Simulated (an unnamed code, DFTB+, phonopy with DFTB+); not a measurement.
# Rb2Te (Fm-3m): cheap methods against DFT phonons

What does a cheap method lose on the vibrations of Rb2Te (Fm-3m)?

Method: DFT LDA, scalar-relativistic, plane waves, PAW (first level), in the unnamed code.

## (1) The structure

The structure is cubic, space group Fm-3m (No. 225). The conventional cell has a = 8.562 Å, b = 8.562 Å, c = 8.562 Å, α = 90.00°, β = 90.00°, γ = 90.00°. Rb has 4 Te at 3.71 Å nearest. Te has 8 Rb at 3.71 Å nearest. Farther neighbours and most contacts between anions are not listed.

## (2) A first look

A cheap run with smearing and empty bands tells whether the crystal has a gap, which sets the smearing width and the k meshes later on.

input.yaml

```yaml
crystal:
  lattice:
    - [-4.28110443, 0.0, 4.28110443]
    - [0.0, 4.28110443, 4.28110443]
    - [-4.28110443, 4.28110443, 0.0]
  atoms:
    - { symbol: Rb, position: [0.75, 0.75, 0.75] }
    - { symbol: Rb, position: [0.25, 0.25, 0.25] }
    - { symbol: Te, position: [0.0, 0.0, 0.0] }
kpoints:
  mp_grid: { grid: [4, 4, 4] }
hamiltonian:
  xc: lda
scf:
  occupations: { method: gaussian, width: 0.1 }
output:
  forces: true
  stress: true
  eigenvalues: true
```

Started as:

```
$ dft run input.yaml --threads 2 --pin off --max-ram 5120MiB --backend cpu --events-out ev --progress --plain --runs-dir out
```

Numbers of over 12 decimals in the logs are rounded to 6 here.

The program printed:

```text
Engine: dft, x86_64-unknown-linux-gnu
Pseudopotentials: kind: paw
Pseudopotential: Rb, paw, valence charge 9, recommended cutoff 420 eV (normal), Rb.paw
Pseudopotential: Te, paw, valence charge 16, recommended cutoff 420 eV (normal), Te.paw
Functional definition: SPW92
  exchange = slater_x
  correlation = pw_c
Crystal: 3 atoms, lattice volume = 156.927 Å³
Basis set: ecut = 420 eV, 3119 PW (Γ)
Bands: 21, of which v1, the nominal top of the filled ones, is band 17 counted from 1 (16 counted from 0)
Symmetry: 48 space group operations
Space group: Fm-3m (ITA 225), of the structure as read, at distance tolerance 5.4e-5 Å
k-points: 8 of 64
Non-local potential: Rb, projectors of the file, l = 0: 3, l = 1: 2, l = 2: 2
Non-local potential: Te, projectors of the file, l = 0: 2, l = 1: 2, l = 2: 2, l = 3: 2
PAW form: soft (Blöchl's): semilocal exchange-correlation on the pseudo side does not see the compensation charge
[...]
E_ewald      = -2148.394369
  E_core_change = 1.221180  (= ΣΔE_core)
  E_smearing   = -0.000000  (= −TS)
  E_closure    = 0.000000  (closes the sum)
  Σ components = -13171.698031   (vs F -13171.698031, Δ=0.00e0)
--- Forces (eV/Å), atoms counted from 1 ---
  atom   1  Rb    -0.00000000     0.00000000     0.00000000
  atom   2  Rb    -0.00000000     0.00000000     0.00000000
  atom   3  Te    -0.00000000    -0.00000000     0.00000000
  max |Σ_I F_I| component: 9.25e-17 eV/Å
--- Stress (GPa, compression-positive) ---
       -1.257351       0.000000       0.000000
        0.000000      -1.257351      -0.000000
        0.000000      -0.000000      -1.257351
  P = ⅓ Tr σ = -1.2574 GPa (-12.574 kbar)
--- Band table (eV; the first three rows and the last of 8) ---
  k-point 0: bands = [... 13 lower, -6.1506, 2.2902, 2.2902, 2.2902, 4.1416, 6.7446, 6.7446, 8.6939]
  k-point 1: bands = [... 13 lower, -6.0464, 1.9950, 2.3524, 2.3524, 5.1089, 6.8428, 6.8428, 7.6170]
  k-point 2: bands = [... 13 lower, -5.9537, 1.8745, 2.4159, 2.4159, 6.0358, 6.4333, 7.0461, 7.0461]
  k-point 7: bands = [... 13 lower, -5.9103, 2.0730, 2.0730, 2.4841, 5.5040, 6.8755, 6.8755, 7.7542]
[key lines of the parts left out:]
SCF converged after 6 iterations
Free energy (F): -13171.698031 eV
Fermi energy:    3.323821 eV
```

Run time: 1.6 s. Hardware: 2 threads of Intel Xeon 6975P-C (Granite Rapids), shared host; peak memory 0.41 GiB; 2 s of CPU time.

Worked out from the results:

| Item | Value |
| --- | --- |
| pressure | -1.257 GPa |
| gap on the k-mesh | 1.647 eV |
| volume per atom | 52.31 Å³ |

A gap of 1.6 eV opens on this mesh, so the crystal is taken as an insulator; the start stands at -1.3 GPa.

## (3) Relaxing the cell and atoms

Harmonic phonons need atoms free of forces, and the cell at zero pressure is wanted, so the reference level first brings cell and atoms to rest.

input.yaml, the sections that differ from step 2:

```yaml
kpoints:
  mp_grid: { grid: [6, 6, 6] }
scf:
  occupations: { method: gaussian, width: 0.02 }
output:
  forces: true
  stress: true
  eigenvalues: true
  write_density: true
  write_potential: true
  elf: true
  volumetric_format: npy
relax:
  adjacent_minimum: "off"
  f_tol: 0.005
  max_steps: 80
  cell: { stress_tol: 0.05 }
# crystal, hamiltonian: as in step 2
```

The program printed:

```text
[...]
Crystal: 3 atoms, lattice volume = 156.927 Å³
Basis set: ecut = 420 eV, 3119 PW (Γ)
Bands: 21, of which v1, the nominal top of the filled ones, is band 17 counted from 1 (16 counted from 0)
Symmetry: 48 space group operations
[...]
k-points: 16 of 216
[...]
SCF iter   1: F=—  HF=-13171.700862 eV  |F-HF|=—  |Δ(HF+E_count)|=         —  Δρ=3.68e-3  dr2=1.24e-2  ethr=1.77e-3  ⟨swp⟩=9.2  Hψ=1823  notcnv=0
[...]
SCF iter   6: F=-13171.698609 eV  HF=-13171.698609 eV  |F-HF|=3.06e-9  |Δ(HF+E_count)|=   9.21e-7  Δρ=5.24e-6  dr2=5.66e-8  ethr=2.94e-10  ⟨swp⟩=13.1  Hψ=3059  notcnv=0
SCF 1 converged in 6 iterations: F = -13171.698609 eV  dr2 = 5.66e-8
[...]
relax step   1: F+E_penalty+E_count = -13171.69860883 eV  Δ(F+E_penalty+E_count) = +0.000e0 eV  max|allowed force component| = 1.234e-17 eV/Å  Δτ_max = 0.0000 Å  P = -1.257 GPa  Ω = 156.927 Å³  (6 SCF iters, dr2 threshold 1.00e-7 eV, accepted)
[...]
relax step   2: F+E_penalty+E_count = -13171.74186555 eV  Δ(F+E_penalty+E_count) = -4.326e-2 eV  max|allowed force component| = 3.855e-17 eV/Å  Δτ_max = 0.0000 Å  P = -0.830 GPa  Ω = 150.394 Å³  energy of the carried Pulay correction = +3.244e-4 eV  (5 SCF iters, dr2 threshold 3.00e-7 eV, accepted)
[...]
relax step   4: F+E_penalty+E_count = -13171.76776613 eV  Δ(F+E_penalty+E_count) = -1.201e-3 eV  max|allowed force component| = 6.785e-17 eV/Å  Δτ_max = 0.0000 Å  P = -0.025 GPa  Ω = 141.374 Å³  energy of the carried Pulay correction = +8.130e-4 eV  (5 SCF iters, dr2 threshold 1.22e-7 eV, accepted)
[...]
relax step   5: F+E_penalty+E_count = -13171.76708009 eV  Δ(F+E_penalty+E_count) = +6.860e-4 eV  max|allowed force component| = 3.701e-17 eV/Å  Δτ_max = 0.0000 Å  P = -0.029 GPa  Ω = 141.374 Å³  stress off target by 2.85e-2 GPa  SCF on the basis re-selected at this cell (its energy is not comparable with the rows above)  (6 SCF iters)
basis re-selected at this cell: Δ(F+E_penalty+E_count) = +6.860e-4 eV, ΔP = -0.003 GPa vs the last step (what re-selecting the basis moved, of the pressure what is left beyond the Pulay correction that the steps carried, after the strain that the cell walked since its last selection, with what the two solves' SCF thresholds leave and, on support functions, any second-order correction that the steps lacked; it is no measure of the basis error at this ecutwfc). The dense FFT grid was sized anew with the basis: this SCF ran on 40×40×40 points, the steps before it on 45×45×45, so part of this shift can come from that change (see relax.cell in the input reference). [rest of the remark cut]
SCF converged after 6 iterations
Free energy (F): -13171.767080 eV
[...]
Internal energy: -13171.767080 eV  (E = F + TS)
E sigma→0 (E₀):  -13171.767080 eV
Fermi energy:    4.118028 eV
[...]
--- Stress (GPa, compression-positive) ---
       -0.028526       0.000000      -0.000000
        0.000000      -0.028526      -0.000000
       -0.000000      -0.000000      -0.028526
  P = ⅓ Tr σ = -0.0285 GPa (-0.285 kbar)
--- Band table (eV; the first three rows and the last of 16) ---
  k-point 0: bands = [... 13 lower, -5.5305, 2.8996, 2.8996, 2.8996, 5.0199, 7.4318, 7.4318, 9.7032]
  k-point 1: bands = [... 13 lower, -5.4382, 2.7215, 2.9444, 2.9444, 5.5759, 7.4938, 7.4938, 9.0220]
  k-point 2: bands = [... 13 lower, -5.2803, 2.5519, 3.0366, 3.0366, 6.5128, 7.6895, 7.6895, 8.0387]
  k-point 15: bands = [... 13 lower, -5.1558, 2.4980, 2.9610, 3.2085, 6.1379, 7.4266, 8.1802, 8.8075]
--- Relaxed structure (4 steps of the walk, 4 accepted, 1 SCFs on fresh bases) ---
  F+E_penalty+E_count = -13171.76708009 eV   max|allowed force component| = 3.701e-17 eV/Å   (the final SCF, on the basis selected at the relaxed cell)
  cell:  # Å, volume = 141.3744 Å³
    - [-4.134728, 0, 4.134728]
    - [0, 4.134728, 4.134728]
    - [-4.134728, 4.134728, 0]
  atoms:
    - { symbol: Rb, position: [0.750000, 0.750000, 0.750000] }
    - { symbol: Rb, position: [0.25, 0.25, 0.25] }
    - { symbol: Te, position: [0, 0, 0] }
```

Run time: 4.4 s. Hardware: 2 threads; peak memory 0.48 GiB.

The steps of the relaxation:

| step | energy less that of the first step (eV) | largest force component (eV/Å) | pressure (GPa) | volume (Å³) |
| --- | --- | --- | --- | --- |
| 1 | 0.0000 | 0.0000 | -1.26 | 156.93 |
| 2 | -0.0433 | 0.0000 | -0.83 | 150.39 |
| 3 | -0.0680 | 0.0000 | 0.22 | 139.16 |
| 4 | -0.0692 | 0.0000 | -0.03 | 141.37 |
| 5* | -0.0685 | 0.0000 | -0.03 | 141.37 |

Relaxation steps marked * repeat the geometry before them on a plane-wave basis chosen anew for their cell, so energy and pressure can jump there.

Forces are held to the 48 operations that the run works with; a distortion that breaks them can't arise in this run.

| conventional cell, symmetrised | before | after | change |
| --- | --- | --- | --- |
| a (Å) | 8.562 | 8.269 | -3.4 % |
| b (Å) | 8.562 | 8.269 | -3.4 % |
| c (Å) | 8.562 | 8.269 | -3.4 % |
| volume (Å³/atom) | 52.31 | 47.12 | -9.9 % |

Final coordinates:

```xyz
3
Lattice="-4.1347 0.0000 4.1347 0.0000 4.1347 4.1347 -4.1347 4.1347 0.0000" Properties=species:S:1:pos:R:3 pbc="T T T"
Rb   -6.2021    6.2021    6.2021
Rb   -2.0674    2.0674    2.0674
Te    0.0000    0.0000    0.0000
```

Numbers from this step:

| Quantity | Value |
| --- | --- |
| pressure | -0.02853 GPa |
| gap on the k-mesh | 1.804 eV |
| volume per atom | 47.12 Å³ |

## (4) Relaxing the cell and atoms

The search is taken up again from its last cell.

input.yaml, the sections that differ from step 3:

```yaml
crystal:
  lattice:
    - [-4.1347276873, 0.0, 4.1347276873]
    - [0.0, 4.1347276873, 4.1347276873]
    - [-4.1347276873, 4.1347276873, 0.0]
  atoms:
    - { symbol: Rb, position: [0.75, 0.75, 0.75] }
    - { symbol: Rb, position: [0.25, 0.25, 0.25] }
    - { symbol: Te, position: [0.0, 0.0, 0.0] }
output:
  forces: true
  stress: true
  eigenvalues: true
# kpoints, hamiltonian, scf, relax: as in step 3
```

The program printed:

```text
[...]
Crystal: 3 atoms, lattice volume = 141.374 Å³
Basis set: ecut = 420 eV, 2733 PW (Γ)
Bands: 21, of which v1, the nominal top of the filled ones, is band 17 counted from 1 (16 counted from 0)
Symmetry: 48 space group operations
[...]
k-points: 16 of 216
[...]
SCF iter   1: F=—  HF=-13171.769598 eV  |F-HF|=—  |Δ(HF+E_count)|=         —  Δρ=3.87e-3  dr2=1.11e-2  ethr=1.77e-3  ⟨swp⟩=8.8  Hψ=1821  notcnv=0
[...]
SCF iter   6: F=-13171.767080 eV  HF=-13171.767080 eV  |F-HF|=2.32e-8  |Δ(HF+E_count)|=   1.02e-6  Δρ=3.89e-6  dr2=1.87e-8  ethr=2.94e-10  ⟨swp⟩=8.1  Hψ=1825  notcnv=0
SCF 1 converged in 6 iterations: F = -13171.767080 eV  dr2 = 1.87e-8
[...]
relax step   1: F+E_penalty+E_count = -13171.76708009 eV  Δ(F+E_penalty+E_count) = +0.000e0 eV  max|allowed force component| = 1.234e-17 eV/Å  Δτ_max = 0.0000 Å  P = -0.029 GPa  Ω = 141.374 Å³  (6 SCF iters, dr2 threshold 1.00e-7 eV, accepted)
[...]
SCF 2 converged in 5 iterations: F = -13171.767080 eV  dr2 = 4.96e-12
relax step   2: F+E_penalty+E_count = -13171.76708009 eV  Δ(F+E_penalty+E_count) = -3.949e-9 eV  max|allowed force component| = 1.850e-17 eV/Å  Δτ_max = 0.0000 Å  P = -0.029 GPa  Ω = 141.374 Å³  stress off target by 2.85e-2 GPa  SCF on the basis re-selected at this cell (its energy is not comparable with the rows above)  (5 SCF iters)
basis re-selected at this cell: Δ(F+E_penalty+E_count) = -3.949e-9 eV, ΔP = +0.000 GPa vs the last step (what re-selecting the basis moved, of the pressure what is left beyond the Pulay correction that the steps carried, after the strain that the cell walked since its last selection, with what the two solves' SCF thresholds leave and, on support functions, any second-order correction that the steps lacked; it is no m [...]
SCF converged after 5 iterations
Free energy (F): -13171.767080 eV
[...]
Internal energy: -13171.767080 eV  (E = F + TS)
E sigma→0 (E₀):  -13171.767080 eV
Fermi energy:    4.118028 eV
[...]
--- Stress (GPa, compression-positive) ---
       -0.028526      -0.000000      -0.000000
       -0.000000      -0.028526       0.000000
        0.000000       0.000000      -0.028526
  P = ⅓ Tr σ = -0.0285 GPa (-0.285 kbar)
--- Band table (eV; the first three rows and the last of 16) ---
  k-point 0: bands = [... 13 lower, -5.5305, 2.8996, 2.8996, 2.8996, 5.0199, 7.4318, 7.4318, 9.7032]
  k-point 1: bands = [... 13 lower, -5.4382, 2.7215, 2.9444, 2.9444, 5.5759, 7.4938, 7.4938, 9.0220]
  k-point 2: bands = [... 13 lower, -5.2803, 2.5519, 3.0366, 3.0366, 6.5128, 7.6895, 7.6895, 8.0387]
  k-point 15: bands = [... 13 lower, -5.1558, 2.4980, 2.9610, 3.2085, 6.1379, 7.4266, 8.1802, 8.8075]
--- Relaxed structure (1 steps of the walk, 1 accepted, 1 SCFs on fresh bases) ---
[...]
cell:  # Å, volume = 141.3744 Å³
    - [-4.1347276873, 0.0, 4.1347276873]
    - [0.0, 4.1347276873, 4.1347276873]
    - [-4.1347276873, 4.1347276873, 0.0]
  atoms:
    - { symbol: Rb, position: [0.750000, 0.750000, 0.750000] }
    - { symbol: Rb, position: [0.25, 0.25, 0.25] }
    - { symbol: Te, position: [0.0, 0.0, 0.0] }
```

The job ended after 1.6 s (2 threads; peak memory 0.46 GiB; 3 s of CPU time).

Little changed from the start: no atom moved by 0.005 Å and no cell edge by 0.1 %.

## (5) Tight relaxation

Linear response wants forces and stress near zero, so the relaxation is tightened. Mesh or smearing change with it, which can move the cell a little.

input.yaml, the sections that differ from step 4:

```yaml
scf:
  occupations: { method: fixed }
relax:
  adjacent_minimum: "off"
  f_tol: 0.001
  max_steps: 60
  cell: { stress_tol: 0.01 }
# crystal, kpoints, hamiltonian, output: as in step 4
```

The program printed:

```text
[...]
Crystal: 3 atoms, lattice volume = 141.374 Å³
Basis set: ecut = 420 eV, 2733 PW (Γ)
Bands: 21, of which v1, the nominal top of the filled ones, is band 17 counted from 1 (16 counted from 0)
Symmetry: 48 space group operations
[...]
k-points: 16 of 216
[...]
SCF iter   1: F=—  HF=-13171.769676 eV  |F-HF|=—  |Δ(HF+E_count)|=         —  Δρ=3.87e-3  dr2=1.11e-2  ethr=1.77e-3  ⟨swp⟩=5.5  Hψ=1409  notcnv=0  defer=20
[...]
SCF iter   6: F=-13171.767080 eV  HF=-13171.767080 eV  |F-HF|=2.32e-8  |Δ(HF+E_count)|=   1.02e-6  Δρ=3.93e-6  dr2=1.86e-8  ethr=2.94e-10  ⟨swp⟩=9.6  Hψ=2153  notcnv=0
SCF 1 converged in 6 iterations: F = -13171.767080 eV  dr2 = 1.86e-8
[...]
relax step   1: F+E_penalty+E_count = -13171.76708009 eV  Δ(F+E_penalty+E_count) = +0.000e0 eV  max|allowed force component| = 2.467e-17 eV/Å  Δτ_max = 0.0000 Å  P = -0.029 GPa  Ω = 141.374 Å³  (6 SCF iters, dr2 threshold 1.00e-7 eV, accepted)
[...]
relax step   2: F+E_penalty+E_count = -13171.76710477 eV  Δ(F+E_penalty+E_count) = -2.468e-5 eV  max|allowed force component| = 6.630e-17 eV/Å  Δτ_max = 0.0000 Å  P = -0.015 GPa  Ω = 141.243 Å³  energy of the carried Pulay correction = +7.019e-6 eV  (4 SCF iters, dr2 threshold 2.04e-9 eV, accepted)
[...]
relax step   4: F+E_penalty+E_count = -13171.76710267 eV  Δ(F+E_penalty+E_count) = +1.571e-5 eV  max|allowed force component| = 9.869e-17 eV/Å  Δτ_max = 0.0000 Å  P = -0.000 GPa  Ω = 141.106 Å³  stress off target by 5.72e-5 GPa  SCF on the basis re-selected at this cell (its energy is not comparable with the rows above)  (5 SCF iters)
[...]
SCF converged after 5 iterations
Free energy (F): -13171.767103 eV
[...]
Internal energy: -13171.767103 eV  (E = F + TS)
E sigma→0 (E₀):  -13171.767103 eV
Fermi energy:    3.229942 eV
[...]
--- Stress (GPa, compression-positive) ---
       -0.000057      -0.000000      -0.000000
       -0.000000      -0.000057      -0.000000
        0.000000      -0.000000      -0.000057
  P = ⅓ Tr σ = -0.0001 GPa (-0.001 kbar)
--- Band table (eV; the first three rows and the last of 16) ---
  k-point 0: bands = [... 13 lower, -5.5185, 2.9114, 2.9114, 2.9114, 5.0368, 7.4449, 7.4449, 9.7225]
  k-point 1: bands = [... 13 lower, -5.4253, 2.7334, 2.9564, 2.9564, 5.5937, 7.5073, 7.5073, 9.0397]
  k-point 2: bands = [... 13 lower, -5.2661, 2.5643, 3.0493, 3.0493, 6.5316, 7.7040, 7.7040, 8.0566]
  k-point 15: bands = [... 13 lower, -5.1408, 2.5101, 2.9744, 3.2227, 6.1509, 7.4431, 8.1974, 8.8243]
--- Relaxed structure (3 steps of the walk, 3 accepted, 1 SCFs on fresh bases) ---
[...]
cell:  # Å, volume = 141.1064 Å³
    - [-4.132113, 0, 4.132113]
    - [0, 4.132113, 4.132113]
    - [-4.132113, 4.132113, 0]
  atoms:
    - { symbol: Rb, position: [0.75, 0.75, 0.75] }
    - { symbol: Rb, position: [0.25, 0.25, 0.25] }
    - { symbol: Te, position: [0, 0, 0] }
```

It took 2.8 s on 2 threads; peak memory 0.45 GiB; 5.1 s of CPU time.

Little changed from the start: no atom moved by 0.005 Å and no cell edge by 0.1 %.

Worked out from the results:

- pressure: -5.72e-5 GPa
- gap on the k-mesh: 1.807 eV
- volume per atom: 47.04 Å³

The pressure is down to 5.7e-5 GPa, small enough for phonons.

(Continued in part 2 of 4.)

[Host names and launcher messages were left out of these logs when they were recorded.]

[Logs are printed without paths, hosts, clocks, repeated set-up lines and the standing remarks that a program may print on its own settings, such as how far it seeks lower states.]

[Hosts, paths, dates, database ids (printed as entryN), source tags and the programs' standing remarks are cut or masked in the printed files.]
